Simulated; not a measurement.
# Ge (Fd-3m, 2 atoms in the cell): optical mode 2, doublet against strain, fitted and tested on a withheld row

System: Ge (Fd-3m, 2 atoms in the cell), 2 Ge in the cell. From the study “Ge (Fd-3m, 2 atoms in the cell): modes against biaxial strain in the (001) plane”.

Method: DFT PBEsol, scalar-relativistic, plane waves, PAW; PAW set soft_1. Settings shared by all rows: cutoff 420 eV, Gaussian occupations. At strain (%) -4, 2, 3 and 4 the gap on the mesh is under 0.05 eV, where mesh and smearing no longer suit, so these members are left out. These are harmonic frequencies at zero temperature: anharmonic shifts, linewidths and thermal expansion are left out. The PAW files were made for PBE; the program adapts parts of them to the functional of the run, but their partial waves stay those of PBE, an approximation that was not tested in this session. Only the zone centre was solved, so an instability at another wavevector cannot show here. The k mesh is shifted off Γ, so the gap on the mesh misses a band edge that lies there.

Optical modes are counted from below at rest and tracked from member to member by their patterns, and modes that stay within 0.3 cm⁻¹ of each other stand once; labels, where given, are those at rest; members with a gap under 0.05 eV are left out; the edges not held and the atoms are relaxed in each cell; all runs use 12×12×12 k points and Gaussian smearing of 0.015 eV.

Computed values, one withheld:

```tsv
strain (%)	optical mode 2, doublet (cm⁻¹)
-3	298.43
-2	?
-1	292.13
0	288.59
1	284.77
```

Fit the rows given and predict the optical mode 2, doublet at strain = -2 %.

**Law.** A mode that keeps its pattern shifts smoothly with strain, linearly at first; a parabola holds the slope and its change. In symbols, ω = c0 + c1 x + c2 x², x in %, with optical mode 2, doublet in cm⁻¹.

**Fit.** Least squares on 4 rows gives c0 = 288.586, c1 = -3.6808 and c2 = -0.13318.

```tsv
strain (%)	computed	fit	computed − fit
-3	298.43	298.430	0.000
-1	292.13	292.134	-0.004
0	288.59	288.586	0.004
1	284.77	284.772	-0.002
```

At zero strain the mode shifts by -3.68 cm⁻¹, or -1.28 %, for each percent of strain.

**Prediction.** At strain = -2 % the law predicts 295.415 cm⁻¹. The computed value is 295.41 cm⁻¹, within one unit of its last digit of the prediction. The row lies between fitted rows, so this is an interpolation.

Wall times in the study that this comes from, which may hold more runs than are used here (PBEsol, Ge, 2 atoms, cutoff 420 eV), all on 4 threads of Arm Neoverse V2, shared host:

| run | k-mesh | runs | wall time |
| --- | --- | --- | --- |
| cell relaxation | 14×14×14 | 1 | 4.3 s |
| cell relaxation | 12×12×12 | 5 | 6.1 to 19 s each |
| DFPT phonons | 12×12×12 | 5 | 18 to 48 s each |

[Logs are printed without paths, hosts, clocks, repeated set-up lines and the standing remarks that a program may print on its own settings, such as how far it seeks lower states.]

[Hosts, paths, dates, database ids (printed as entryN), source tags and the programs' standing remarks are cut or masked in the printed files.]
